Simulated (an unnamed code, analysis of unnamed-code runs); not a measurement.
# N3V (0) in a 64-atom cell of C (Fd-3m), part 2 of 2

One charge state (0) of a complex in C (Fd-3m), run in a cell of 64 host atoms with 1 site emptied and 3 N put on sites of the host.

unnamed code; plane-wave PAW DFT, PBE0; relaxation and single points of a defect supercell.

So far: Set-up; Relaxing the atoms, PBE0.

**3. Single point**

Level of this step: plane-wave PAW DFT, PBE0; single point of a neutral defect supercell on the structure relaxed with PBE0 (unnamed code).

This run also reports how far each state near the gap is spread, and the spin density at the nuclei.

The input, q0_M1.point/input.yaml:

```yaml
crystal:
  checkpoint: "../q0_M1.relax_smeared.run"
  host: checkpoint
basis:
  ecutwfc: 420
  xc_grid: 2
hamiltonian:
  xc: pbe0
kpoints:
  mp_grid: { grid: [1, 1, 1] }
magnetization:
  spin_polarized: true
  initial_magnetization: 1
  spin_locking: { lock_magnetization: hard }
scf:
  occupations: { method: fermi_dirac, width: 0.01 }
  max_iter: 60
output:
  forces: true
  eigenvalues: true
  charged_corrections:
    epsilon: 5.87
    static_epsilon: 5.87
    defect_position: [0.5, 0.5, 0.5]
  eigenstates: { localisation: true }
  populations: true
  efg: {}
  write_density: true
  write_potential: true
  volumetric_format: npy
checkpoint:
  read: "../q0_M1.relax_smeared.run"
  write: "../q0_M1.point.run"
  compress: false
  write_wavefunctions: false
  write_every: 100000
```

Started as:

```bash
$ dft run input.yaml --threads 4 --pin off --max-ram 11304MiB --backend cpu --events-out ev --progress --plain --runs-dir out
```

Numbers of over 12 decimals in the logs are rounded to 6 here.

The program printed:

```text
[...]
Warning: at least one further symmetry operation maps every atom of the structure, as the run holds it, onto an atom to within 2.18e-5 (fractional), and is not used: no operation is sought that the atoms, as the run holds them, miss by more than 2.00e-5, [...]
crystal.checkpoint: the structure is that of <dir>, a `relax` run, at its step 7: its result, under pbe0 at a charge of 0 e; 63 atoms read, 0 with a starting moment; crystal.structure_sha256 for this input is
[...]
Crystal: 63 atoms, lattice volume = 359.062 Å³
Basis set: ecut = 420 eV, 7075 PW (Γ), exchange–correlation on 96×96×96 points (8 copies of the dense FFT grid, shifted against one another)
Bands: 191, of which v1, the nominal top of the filled ones, is band 128 counted from 1 (127 counted from 0)
Symmetry: 1 space group operations
[...]
k-points: 1
[...]
Stability of the state it starts from, as read at its close in the collinear treatment: not read, because the functional holds exact exchange (a hybrid, or Hartree-Fock), whose exchange loop this test does not read (fock_operator); its run was given moments
[...]
Frozen-core exchange: fock
[...]
SCF iter   2: F=-16198.142086 eV  HF=-16198.142086 eV  |F-HF|=1.16e-9  |Δ(HF+E_count)|=  9.91e-10  Δρ=1.11e-6 (↑1.11e-6 ↓1.06e-6)  dr2=2.45e-9  dr2_m=6.92e-10  M=1.000 μB ∫|m|=1.218 μB  ethr=2.14e-12  ⟨swp⟩=5.5  Hψ=689  notcnv=0  defer=4
SCF 1 converged in 2 iterations: F = -16198.142086 eV  dr2 = 2.45e-9
[...]
hybrid outer 1: dexx = +2.069e-11 eV, tail = 6.67e-9 eV
[...]
SCF iter   1: F=—  HF=-16198.142086 eV  |F-HF|=—  |Δ(HF+E_count)|=         —  Δρ=1.11e-6 (↑1.11e-6 ↓1.06e-6)  dr2=2.41e-9  dr2_m=7.11e-10  M=1.000 μB ∫|m|=1.218 μB  β_m=0.30  ethr=1.31e-11  ⟨swp⟩=9.5  Hψ=959  notcnv=0
[...]
SCF iter   3: F=-16198.142086 eV  HF=-16198.142086 eV  |F-HF|=7.28e-12  |Δ(HF+E_count)|=  8.53e-10  Δρ=6.14e-8 (↑6.14e-8 ↓4.74e-8)  dr2=4.51e-12  dr2_m=8.00e-12  M=1.000 μB ∫|m|=1.218 μB  ethr=1.83e-12 (applied; sched 1.00e-12)  ⟨swp⟩=3.5  Hψ=652  notcnv=0
SCF 2 converged in 3 iterations: F = -16198.142086 eV  dr2 = 4.51e-12
[...]
Magnetization: 1.0000 μB (128.0000 up, 127.0000 down)
Absolute magnetization: 1.2177 μB (∫|ρ↑−ρ↓|, with the PAW one-centre terms)
[...]
Per-site moments (μB) at R_I (Å): [(0.000289867, 0.636547), (7.319267853734219e-5, 0.631707), (7.306389513466104e-5, 0.631698), [... 60 left out ...]
Free energy (F): -16198.142086 eV
[...]
Internal energy: -16198.142086 eV  (E = F + TS)
E sigma→0 (E₀):  -16198.142086 eV
Fermi energy:    14.917108 (↑ 15.756788, ↓ 14.643949) eV
[...]
--- Forces (eV/Å), atoms counted from 1 ---
  atom   1  C     -0.00041884    -0.00100934    -0.00031265
  atom   2  C      0.00010640     0.00164338     0.00243906
  [... 9 atoms left out ...]
  atom  12  C      0.00035428     0.00004681    -0.00320142
  [... 3 atoms left out ...]
  atom  16  N     -0.00120545    -0.00095346     0.00022493
  [... 2 atoms left out ...]
  atom  19  C     -0.00052633    -0.00184217     0.00271460
  [... 3 atoms left out ...]
  atom  23  N      0.00003691     0.00056131    -0.00187016
  [... 4 atoms left out ...]
  atom  28  C     -0.00187143    -0.00280808     0.00163169
  [... 5 atoms left out ...]
  atom  34  C     -0.00247335     0.00036304    -0.00232044
  [... 3 atoms left out ...]
  atom  38  N     -0.00235556    -0.00087681     0.00225529
  [... 18 atoms left out ...]
  atom  57  C     -0.00093749     0.00195243    -0.00037714
  [... 1 atom left out ...]
  atom  59  C      0.00055591     0.00026643     0.00071461
  atom  60  C     -0.00123520    -0.00399233    -0.00180943
  [... 3 atoms left out ...]
  max |Σ_I F_I| component: 2.78e-6 eV/Å
--- PAW observables at the nuclei: V_zz in 10²¹ V/m², potentials from the cell's mean, atoms counted from 1 ---
  [... 22 lines on atoms farther from the defect left out ...]
  atom  12  C  V_zz =    +1.748083   η = 0.0134   by run symmetry: allowed
            electrostatic potential = -417.906414 V   contact ρ = 864.120624 e/Å³   contact ρ_s (e/Å³): all electrons -0.003484, valence +0.000202
  [... 6 lines on atoms farther from the defect left out ...]
  atom  16  N  V_zz =   -13.965456   η = 0.0113   by run symmetry: allowed
[...]
atom  19  C  V_zz =    +1.748531   η = 0.0134   by run symmetry: allowed
[...]
atom  23  N  V_zz =   -13.965508   η = 0.0113   by run symmetry: allowed
[...]
atom  28  C  V_zz =    +1.726995   η = 0.0750   by run symmetry: allowed
[...]
atom  34  C  V_zz =    +1.747991   η = 0.0134   by run symmetry: allowed
[...]
atom  38  N  V_zz =   -13.967655   η = 0.0113   by run symmetry: allowed
[...]
atom  57  C  V_zz =    -0.673259   η = 0.5675   by run symmetry: allowed
[...]
atom  59  C  V_zz =    -0.673226   η = 0.5682   by run symmetry: allowed
[...]
atom  60  C  V_zz =    -0.357538   η = 0.0012   by run symmetry: allowed
[...]
--- Band table (eV) ---
[...]
--- Löwdin populations: 63 sites ---
  site symbol       q [e]    m [muB]
     0      C      3.9891     0.0002
     1      C      3.9883     0.0003
  [... 9 atoms left out ...]
    11      C      3.8816     0.0016
  [... 3 atoms left out ...]
    15      N      5.2117     0.0226
  [... 2 atoms left out ...]
    18      C      3.8816     0.0016
  [... 3 atoms left out ...]
    22      N      5.2117     0.0226
  [... 4 atoms left out ...]
    27      C      3.8817    -0.0024
  [... 5 atoms left out ...]
    33      C      3.8816     0.0016
  [... 3 atoms left out ...]
    37      N      5.2117     0.0226
  [... 18 atoms left out ...]
    56      C      3.9797    -0.0367
  [... 1 atom left out ...]
    58      C      3.9797    -0.0367
    59      C      4.0079     0.8055
  [... 3 atoms left out ...]
  spilling = 0.003974 (of n_electrons = 255.000000)
```

Run time: 79 s. Hardware: 4 threads of Arm Neoverse N1, shared host; peak memory 1 GiB.

In the SCF lines HF is the Harris–Foulkes energy and dr2 the Hartree energy of the density residual, in eV; the loop may stop once dr2 is under the threshold and the program's other checks hold. Hψ counts applications of the Hamiltonian.

From eigenstates.tsv, first k-point; energies on the run's zero. The participation number counts the atoms that a state is spread over, of 63; bands count from 0.

| spin | band | energy (eV) | occupation | participation | largest share on | share |
| --- | --- | --- | --- | --- | --- | --- |
| down | 121 | 9.422 | 1.00 | 10.5 | N16 | 0.17 |
| down | 122 | 10.880 | 1.00 | 15.1 | N16 | 0.21 |
| down | 123 | 10.881 | 1.00 | 15.1 | N38 | 0.21 |
| down | 124 | 11.644 | 1.00 | 57.4 | C60 | 0.04 |
| down | 125 | 12.517 | 1.00 | 19.3 | N16 | 0.16 |
| down | 126 | 12.517 | 1.00 | 19.3 | N38 | 0.19 |
| down | 127 | 16.764 | 0.00 | 4.0 | C60 | 0.49 |
| down | 128 | 18.484 | 0.00 | 52.7 | C2 | 0.03 |
| down | 129 | 18.573 | 0.00 | 52.5 | C34 | 0.03 |
| down | 130 | 18.573 | 0.00 | 52.5 | C19 | 0.04 |
| down | 131 | 18.718 | 0.00 | 53.6 | C26 | 0.03 |
| up | 122 | 10.819 | 1.00 | 14.2 | N16 | 0.21 |
| up | 123 | 10.819 | 1.00 | 14.2 | N38 | 0.22 |
| up | 124 | 11.242 | 1.00 | 25.7 | C60 | 0.16 |
| up | 125 | 12.465 | 1.00 | 21.1 | N16 | 0.15 |
| up | 126 | 12.465 | 1.00 | 21.0 | N38 | 0.18 |
| up | 127 | 13.070 | 1.00 | 7.1 | C60 | 0.35 |
| up | 128 | 18.444 | 0.00 | 52.6 | C12 | 0.03 |
| up | 129 | 18.566 | 0.00 | 52.9 | C34 | 0.03 |
| up | 130 | 18.566 | 0.00 | 52.9 | C19 | 0.04 |
| up | 131 | 18.708 | 0.00 | 53.9 | C26 | 0.03 |
| up | 132 | 18.709 | 0.00 | 53.9 | C43 | 0.03 |

Under PBE0 at the zone centre alone, the highest filled state is spin up, spread over 7 of 63 atoms, and the lowest empty one, 3.69 eV above it, is spin down, spread over 4 of 63 atoms.

Löwdin populations of the atoms near the centre, and their excess over far atoms of the same element, which can also hold differences between inequivalent host sites (the log counts sites from 0):

| atom | distance from the centre (Å) | electrons | excess |
| --- | --- | --- | --- |
| N23 | 1.67 | 5.212 | - |
| N16 | 1.67 | 5.212 | - |
| N38 | 1.68 | 5.212 | - |
| C60 | 1.70 | 4.008 | 0.018 |
| C19 | 2.49 | 3.882 | -0.109 |
| C57 | 2.49 | 3.980 | -0.011 |
| C12 | 2.49 | 3.882 | -0.109 |
| C59 | 2.50 | 3.980 | -0.011 |

The largest moments in the atoms' spheres: C60 0.34, C61 0.03, C62 0.03, C63 0.03, N23 0.02, N16 0.02 μB.

Isotropic hyperfine couplings from the contact spin densities (Fermi contact term with core polarisation, no dipolar part), the largest:

```
atom  isotope  distance from the centre (Å)  contact spin density (e/Å³)  A (MHz)
 C60      13C                          1.70                         1.26    209.1
 C61      13C                          3.88                        0.249     41.5
 C63      13C                          3.88                        0.249     41.5
 C62      13C                          3.88                        0.249     41.5
 C57      13C                          2.49                       -0.156    -26.0
 C58      13C                          2.50                       -0.156    -26.0
 C59      13C                          2.50                       -0.156    -26.0
 N23      14N                          1.67                        0.182      8.7
 N16      14N                          1.67                        0.182      8.7
 N38      14N                          1.68                        0.182      8.7
```

Spin density in the ac plane at fractional y = 0.500, through the centre, with atoms of C within 0.45 Å of it.

Ten even steps from '0' (-3.59 × 1e-2 e/Å³) to '9' (9.72 × 1e-2 e/Å³), each cell a mean:
```
32222222222222222223
22222222222222223322
22222222222222234432
22222222222222224432
22222222222221112322
22222222223331012222
22222222224674112222
22222222224897322222
22222222224686322222
22222222223444322222
22222222222222222222
22222222222222222222
22222222222222222222
22222222222222222222
22222222222222222222
22223222222222222222
22222222222222222222
22222222222222222222
33222222222222222222
33222222222222222223
```
Columns run along a (7.1 Å), rows up along c (7.1 Å). Atoms in or near the plane, at fractional coordinates: C at (0.00, 0.00), C at (0.25, 0.25), C at (0.00, 0.50), C at (0.25, 0.75), C at (0.50, 0.00), C at (0.75, 0.25), C at (0.75, 0.75).

Electrostatic potential energy in the ac plane at fractional y = 0.500, through the centre, with atoms of C within 0.45 Å of it. With pseudopotentials it is smooth inside the atoms' cores, unlike the true potential.

Values in eV, 11 rows by 16 columns, each cell a mean:
```
-30  -3  11  13  13  12   6 -19 -30  -3  11  13  13  12   7 -19
 11  11   9   1  -3   6  10  11  11  11   9   1  -3   7  10  11
 14  13   4 -39 -53 -14  11  14  15  13   3 -40 -52 -12  11  14
 13  11   8  -7 -15   4  14  17  17  15  10  -7 -15   3  11  12
-17   1  10  12  14  16  18  19  18  17  15  14  13  12   8  -9
-52 -13  11  14  15  17  19  19  19  19  17  16  15  13   4 -38
 -1   7  10  11  11  14  17  18  19  18  15  12  11  10   9   2
 13  12   6 -22 -35  -6  13  16  16  15   7 -23 -34  -4  11  13
 14  13   6 -29 -42 -10  10  14  14  12   4 -31 -42  -8  11  13
  6   9  10   9   7   9   9   7   6   9   9   8   7  10  10   8
-45 -10  11  13  14  13   4 -33 -45 -10  11  13  14  13   5 -33
```
Columns run along a (7.1 Å; values clipped at the 3rd and 97th percentile), rows up along c (7.1 Å). Atoms in or near the plane, at fractional coordinates: C at (0.00, 0.00), C at (0.25, 0.25), C at (0.00, 0.50), C at (0.25, 0.75), C at (0.50, 0.00), C at (0.75, 0.25), C at (0.75, 0.75).

Valence density in the ac plane at fractional y = 0.500, through the centre, with atoms of C within 0.45 Å of it. It is the smooth field of the valence electrons, not physical close to the nuclei.

Ten even steps from '_' (0.1 e/Å³) to '@' (1.8 e/Å³), each cell a mean:
```
@@##--..______::++@@@@##--..______::++@@
++==--::......::==++++==--::......::==++
::::::----==----::::::::::----------::::
__..::==##%%##--..____..::==##%%**--..__
____::++@@@@%%--..______::++@@@@%%--..__
____::++@@@@**--..______::++@@@@##--..__
....::==++++==::..______..--++++==--::..
==----::::........______....::::::::----
%%**--..________________________..::==##
@@%%==..__________________________::++@@
@@##==..__________________________::++@@
++==--::........________..........::==++
::::::--==----::..______..::--------::::
__..::++####++--..______..==**%%##--..__
____::++@@@@##--..______..++%%@@%%==..__
____::++%%@@%%==..______::++@@@@##--..__
....::--++++++--::......::==++++==--::..
==----::::::::::----==----::::::::::----
%%**--..____..::==##%%**--..____..::==##
@@%%==..______::++@@@@%%==..______::++@@
```
Columns run along a (7.1 Å), rows up along c (7.1 Å). Atoms in or near the plane, at fractional coordinates: C at (0.00, 0.00), C at (0.25, 0.25), C at (0.00, 0.50), C at (0.25, 0.75), C at (0.50, 0.00), C at (0.75, 0.25), C at (0.75, 0.75).

From the caveats of place-levels on the PBE0 run of this state at the zone centre alone, each cut to its opening words:

- charge 0 (1 μB): its only k-point is the zone centre, where a defect's energies can be off by tenths of an eV or more
- charge 0 (1 μB): flagged: stability check not made

**4. What came out**

| Property | Result |
| --- | --- |
| charge | 0 |
| total moment | 1.00 μB, locked in the input |
| energy gained in the first finished relaxation of this state as set up | 5.14 eV, from the randomly displaced start |
| largest displacement from the ideal sites | 0.16 Å |
| atoms nearest to the centre | N 1.67, N 1.67, N 1.68, C 1.70, C 2.49, C 2.49, C 2.49, C 2.50, C 2.50, C 2.50, C 2.50, C 2.50, C 2.50, C 2.51 Å |
| highest filled state at the first k-point | spin up, spread over 7 of 63 atoms |
| lowest empty state at the first k-point | 3.69 eV above it, spin down, spread over 4 of 63 atoms |
| largest contact hyperfine coupling | 209 MHz (13C, C60) |

At charge 0 the cell relaxes by 5.14 eV from its start (a figure that depends in part on that start) in its first finished relaxation; after the last one (PBE0) atoms stand up to 0.16 Å from the ideal sites; at the first k-point the highest filled state is spread over 7 of 63 atoms and the lowest empty one lies 3.69 eV above it. place-levels (PBE0) holds charge 0 at 1 μB. The energy fell by 5.144 eV from the randomly displaced start; against the sites as typed, C60 ends farthest off, by 0.16 Å, once the mean shift is taken out. What this leaves open: sampling at the zone centre alone can move energies of charged and open-shell states by tenths of an eV or more in cells of this size; the images are only 7.1 Å apart.

[Logs are printed without paths, hosts, clocks, repeated set-up lines and the standing remarks that a program may print on its own settings, such as how far it seeks lower states.]

[Hosts, paths, dates, database ids (printed as entryN), source tags and the programs' standing remarks are cut or masked in the printed files.]

[A defect's name tells the site on which it was built; relaxed atoms can leave that site.]

[For some hosts the program warned that the k-mesh of the response run may be too coarse for force constants and the static dielectric constant; such warnings are not shown here.]
